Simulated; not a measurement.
# Phonons of MoSe2 (P6_3/mmc) against volume, part 4 of 4

Aim: how do the optical modes of MoSe2 (P6_3/mmc) move with volume?

DFT LDA, scalar-relativistic, plane waves, PAW; PAW set soft_1.

So far, mean high-frequency dielectric constant: step 4 (modes at rest) 14.1; step 6 (volume ratio 1.06) 12.9.

The database entry behind the starting cell has ideal inner coordinates that were not refined, so it need not match the best structure at ambient conditions.

### 8. Modes of this member: 0.9 times the volume at rest

The zone-centre modes follow for 0.9 times the volume at rest, with the response to a field.

input.yaml

```yaml
crystal:
  lattice:
    - [3.1772885923, 0.0, 0.0]
    - [-1.5886442962, 2.7516126361, 0.0]
    - [0.0, 0.0, 11.985257294]
  atoms:
    - { symbol: Se, position: [0.3333333333, 0.6666666667, 0.6109919356] }
    - { symbol: Se, position: [0.6666666667, 0.3333333333, 0.1109919356] }
    - { symbol: Se, position: [0.3333333333, 0.6666666667, 0.8890080644] }
    - { symbol: Se, position: [0.6666666667, 0.3333333333, 0.3890080644] }
    - { symbol: Mo, position: [0.3333333333, 0.6666666667, 0.25] }
    - { symbol: Mo, position: [0.6666666667, 0.3333333333, 0.75] }
kpoints:
  mp_grid: { grid: [12, 12, 3] }
hamiltonian:
  xc: lda
  pseudopotentials: { kind: paw, paw: { folder: soft_1 }, xc_functional: pbe }
scf:
  occupations: { method: fixed }
output:
  eigenvalues: true
phonons:
  method: dfpt
  dielectric: true
  rigid_motions: translations
```

Launch:

```bash
$ dft run input.yaml --threads 8 --pin off --max-ram 16384MiB --backend cpu --events-out ev --progress --plain --runs-dir out
```

Numbers of over 12 decimals in the logs are rounded to 6 here.

The program printed:

```text
[...]
Crystal: 6 atoms, lattice volume = 104.783 Å³
Basis set: ecut = 420 eV, 2069 PW (Γ), exchange–correlation on 48×48×180 points (8 copies of the dense FFT grid, shifted against one another)
Bands: 56, of which v1, the nominal top of the filled ones, is band 46 counted from 1 (45 counted from 0)
Symmetry: 24 space group operations
k-points: 121 of 432 (irreducible under 2 space group operations, time reversal used)
[...]
ω (cm⁻¹)  modes    IR ((D/Å)²/amu)
[...]
optical modes at Γ + LO–TO along q̂ = [0.0000, 1.0000, 0.0000]:
      ω (cm⁻¹)  modes    IR ((D/Å)²/amu)
[...]
optical modes at Γ + LO–TO along q̂ = [0.0000, 0.0000, 1.0000]:
      ω (cm⁻¹)  modes    IR ((D/Å)²/amu)
[...]
297.77      2             0.0000
        298.57      2             6.0073
        367.18      1             1.9388
        370.18      1             0.0000
[key lines of the parts left out:]
SCF converged after 12 iterations
Free energy (F): -31222.968856 eV
Fermi energy:    14.696922 eV
```

Run time: 2.3 min. Hardware: 8 threads of Arm Neoverse V1, shared host; peak memory 3.1 GiB.

Numbers from this step:

```
sum-rule residual before enforcement                    : 1.48e-4 eV/Å²
miss of the charge sum rule                             : 0.01983 e
estimated error of the dielectric tensor                : 0.1029
estimated error of the Born charges                     : 0.02496 e
highest optical mode at the zone centre (no LO-TO term) : 370.2 cm⁻¹
lowest optical zone-centre mode                         : 48.79 cm⁻¹
mean high-frequency dielectric constant                 : 16.27
largest Born charge (third of the trace)                : -1.842 e
mean static dielectric constant                         : 16.82
top of the zone-centre spectrum with the field          : 370.2 cm⁻¹
```

Without the LO-TO term. Patterns of degenerate modes are one choice out of their space. The modes at Γ (shares of kinetic energy by element, %):

```
mode  frequency (cm⁻¹)  symmetry  Se %  Mo %
   1               0.0  acoustic    62    38
   2               0.0  acoustic    62    38
   3               0.0  acoustic    62    38
   4              48.8       E2g    63    37
   5              48.8       E2g    63    37
   6              86.9       B1g    61    39
   7             174.6       E2u   100     0
   8             174.6       E2u   100     0
   9             180.3       E1g   100     0
  10             180.3       E1g   100     0
  11             250.6       B2u   100     0
  12             264.3       A1g   100     0
  13             297.8       E2g    37    63
  14             297.8       E2g    37    63
  15             298.6       E1u    38    62
  16             298.6       E1u    38    62
  17             363.0       A2u    38    62
  18             370.2       B1g    39    61
```

Transverse modes. Infrared lines, with heights relative to the strongest:

```
position (cm⁻¹)  relative intensity
             49                 0.0
             87                 0.0
            175                 0.0
            180                 0.0
            251                 0.0
            264                 0.0
            298                 0.0
            299                 100
            363                  32
            370                 0.0
```

Without the LO-TO term the lowest optical mode is real, 48.8 cm⁻¹, and the highest lies at 370.2 cm⁻¹.

Between step 4 and this run (volume ratio 0.9) the value for the mean high-frequency dielectric constant moves from 14.1 to 16.3 (+15 %).

### 9. All members side by side

The members are set side by side, also those not shown above.

Each row is one cell with its response, relaxed at fixed volume as far as symmetry leaves anything free; energies are extrapolated to zero smearing, and E0 is that at rest; the axis is the Cartesian z axis of the cell; shape and atoms are relaxed in each cell where symmetry leaves them free. State of the crystal along the series:

```
volume ratio  V (Å³/atom)  pressure (GPa)  E - E0 (meV/atom)  first cell vector (Å)  third cell vector (Å)  gap on mesh (eV)  ε∞ along the axis  ε∞ across the axis, mean  ε0 along the axis  ε0 across the axis, mean  largest Born charge in size, a third of the trace (e)  top mode with the field, highest of q along x, y and z (cm⁻¹)
         0.9        17.46            7.96              39.98                  3.177                  11.98            0.3724              12.98                     17.91              13.28                      18.6                                                  1.842                                                          370.2
        0.92        17.85           5.695              23.52                  3.196                  12.11            0.4511              12.03                     17.68              12.31                     18.34                                                  1.802                                                          366.5
        0.94        18.24           3.792              12.11                  3.212                  12.25            0.5287              11.15                     17.45               11.4                     18.09                                                  1.759                                                          363.3
        0.96        18.63           2.222              4.889                  3.226                   12.4             0.605              10.33                     17.23              10.54                     17.85                                                  1.716                                                          360.6
        0.98        19.02          0.9629              1.096                  3.238                  12.56             0.682              9.544                        17              9.726                      17.6                                                  1.675                                                          358.3
        0.99        19.21          0.4345             0.2532                  3.244                  12.65            0.7198              9.172                     16.88               9.34                     17.48                                                  1.655                                                          357.4
           1         19.4       -0.005779                  0                  3.248                  12.74            0.7595                8.8                     16.75              8.953                     17.34                                                  1.636                                                          356.7
        1.02        19.79         -0.7259             0.9433                  3.256                  12.94             0.838              8.102                      16.5              8.229                     17.08                                                  1.599                                                          355.4
        1.04        20.18          -1.212              3.324                  3.261                  13.15            0.9181              7.445                     16.23              7.548                      16.8                                                  1.564                                                          354.7
        1.06        20.57           -1.49               6.62                  3.264                  13.37            0.9998              6.832                     15.95              6.915                      16.5                                                  1.534                                                          354.5
```

Without the LO-TO term; each mode is tracked from rest by its pattern, and modes that stay within 0.3 cm⁻¹ of each other stand once; shape and atoms are relaxed in each cell where symmetry leaves them free. Optical modes along the series:

```
V (Å³/atom)  mode 4 E2g (cm⁻¹)  mode 6 B1g (cm⁻¹)  mode 7 E2u (cm⁻¹)  mode 9 E1g (cm⁻¹)  mode 11 B2u (cm⁻¹)  mode 12 A1g (cm⁻¹)  mode 13 (cm⁻¹)  mode 15 (cm⁻¹)  mode 17 A2u (cm⁻¹)  mode 18 B1g (cm⁻¹)
      17.46              48.79              86.91              174.6              180.3               250.6               264.3           297.8           298.6                 363               370.2
      17.85              44.53              78.45              173.2                178               248.6               259.7           295.5           296.2               360.2               366.5
      18.24              40.37              69.95              172.1              175.9               246.8               255.5           293.5           294.1               357.7               363.3
      18.63              36.35              61.51                171                174               245.4               251.9           291.8           292.2               355.8               360.6
      19.02              32.41              53.05              170.1              172.5               244.2               248.9           290.4           290.7               354.2               358.3
      19.21              30.51               48.9              169.8              171.8               243.7               247.6           289.7             290               353.6               357.4
       19.4              28.61              44.65              169.5              171.2               243.3               246.4           289.3           289.5               353.2               356.7
      19.79                 25              36.35                169              170.2               242.7               244.4           288.4           288.6               352.5               355.4
      20.18              21.56              28.05              168.6              169.6               242.3                 243             288           288.1               352.2               354.7
      20.57              18.32              19.51              168.5              169.1               242.2               242.1           287.8           287.8               352.4               354.4
```

From cubic fits (parabolas where under five rows exist) of ln ω and P against ln V through the rows within about 4 % of rest: γ = −d ln ω / d ln V and dω/dP = γ ω / B. Slopes at rest:

```
       mode  fitted frequency at rest (cm⁻¹)  Grüneisen parameter γ  dω/dP (cm⁻¹/GPa)
 mode 4 E2g                             28.6                   6.49              4.43
 mode 6 B1g                             44.7                   9.34              9.98
 mode 7 E2u                            169.5                   0.17               0.7
 mode 9 E1g                            171.2                   0.32              1.32
mode 11 B2u                            243.3                   0.15              0.88
mode 12 A1g                            246.4                   0.45              2.66
    mode 13                            289.2                   0.16              1.12
    mode 15                            289.5                   0.18              1.24
mode 17 A2u                            353.1                   0.12              1.01
mode 18 B1g                            356.7                    0.2              1.71
```

### 10. Summary of results

```json
{
 "members": "10",
 "highest optical mode at the zone centre (no LO-TO term), at rest": "356.7 cm⁻¹",
 "bulk modulus at rest": "41.9 GPa",
 "mode 13, γ": "0.16",
 "mode 15, γ": "0.18",
 "mode 17 A2u, γ": "0.12",
 "mode 18 B1g, γ": "0.20"
}
```

What this shows: The series spans -1.5 to 8.0 GPa, and the slope at rest gives a bulk modulus of 42 GPa. Among the modes in the table of slopes γ runs from 0.12 (mode 17 A2u) to 9.34 (mode 6 B1g). ε∞ along z is 8.80 at rest, with d ln ε∞ / d ln V = -4.10. One k mesh and one cutoff serve the ground states and modes of all volumes; the field response picks its own mesh. These are harmonic frequencies at zero temperature: anharmonic shifts, linewidths and thermal expansion are left out. The PAW files were made for PBE; the program adapts parts of them to the functional of the run, but their partial waves stay those of PBE, an approximation that was not tested in this session. Only the zone centre was solved, so an instability at another wavevector cannot show here. The level has no dispersion term, on which the spacing and the interlayer modes of this layered crystal depend.

Computed beside measured:

| quantity | measured | LDA, PAW; PAW set soft_1 |
| --- | --- | --- |
| lattice constant a (Å) | 3.285 | 3.248 (-1.1 %) |
| lattice constant c (Å) | 12.921 | 12.742 (-1.4 %) |
| Raman mode, A1g (cm⁻¹) | 243.5 | 246 (+1.2 %) |
| Raman mode, E2g(1) (cm⁻¹) | 285 | 289 (+1.5 %) |

Measured values from arxiv:1906.09923 (2019) and arxiv:2208.02505 (2022).

**Verdict.** The lattice constant a is off by -1.1 %: fair agreement. The lattice constant c is off by -1.4 %: fair agreement. The Raman mode is off by +1.2 %: good agreement. The Raman mode is off by +1.5 %: good agreement. The grades are ours: good and fair within 0.7 and 1.5 % for the lattice constant a, 0.8 and 2 % for the lattice constant c and 3 and 7 % for the Raman mode. For lattice constants and Raman mode the calculation has a static lattice, without zero-point motion or thermal expansion (measured at up to 300 K).

[Logs are printed without paths, hosts, clocks, repeated set-up lines and the standing remarks that a program may print on its own settings, such as how far it seeks lower states.]

[Hosts, paths, dates, database ids (printed as entryN), source tags and the programs' standing remarks are cut or masked in the printed files.]
